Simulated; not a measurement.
An input for the program (ScHO2 (Cmc2_1)):

```yaml
crystal:
  lattice:
    - [1.62856851, -6.45357057, 0.0]
    - [1.62856851, 6.45357057, 0.0]
    - [0.0, 0.0, 4.03634474]
  atoms:
    - { symbol: Sc, position: [0.324357, 0.675643, 0.74972247] }
    - { symbol: Sc, position: [0.675643, 0.324357, 0.24972247] }
    - { symbol: H, position: [0.98392189, 0.01607811, 0.56696891] }
    - { symbol: H, position: [0.01607811, 0.98392189, 0.06696891] }
    - { symbol: O, position: [0.71489868, 0.28510132, 0.74912098] }
    - { symbol: O, position: [0.28510132, 0.71489868, 0.24912098] }
    - { symbol: O, position: [0.93073331, 0.06926669, 0.74478865] }
    - { symbol: O, position: [0.06926669, 0.93073331, 0.24478865] }
  symmetry: { detect: false }
kpoints:
  mp_grid: { grid: [4, 4, 4] }
hamiltonian:
  xc: r2scan
scf:
  occupations: { method: fixed }
gw:
  n_empty_bands: 89
  ecut_chi: 60.0
  qp_bands: [v1, c1]
  qp_kpoints: band_edges
  screening: { model: contour_deformation }
```

```sh
dft run input.yaml --threads 16 --pin off --max-ram 36864MiB --backend cpu --events-out ev --progress --plain --runs-dir out
```

Question: Estimate wall time and host memory on 16 threads of Arm Neoverse V2, shared host.

It took 40 s; on shared hardware allow 20 s to 79 s. Peak host memory was 1.8 GiB. The sizes that set the cost: 2129 plane waves a state, 36 irreducible k points, 113 bands summed, 91 plane waves in the screening and 8 SCF cycles.

The screening grows as filled bands × empty bands × pairs of k points, times the square of the screening basis for the matrix.

[Paths, hosts, dates, memory and timing lines, banners, echoed tables and standing remarks are left out of the program output.]

[Logs are printed without paths, hosts, clocks, repeated set-up lines and the standing remarks that a program may print on its own settings, such as how far it seeks lower states.]

[Runs of the session that timed out or met a known fault of the program may be left out.]

[Cells called generated may have been cut or substituted from an entry of the Crystallography Open Database or the Materials Project.]

[Hosts, paths, dates, database ids (printed as entryN), source tags and the programs' standing remarks are cut or masked in the printed files.]
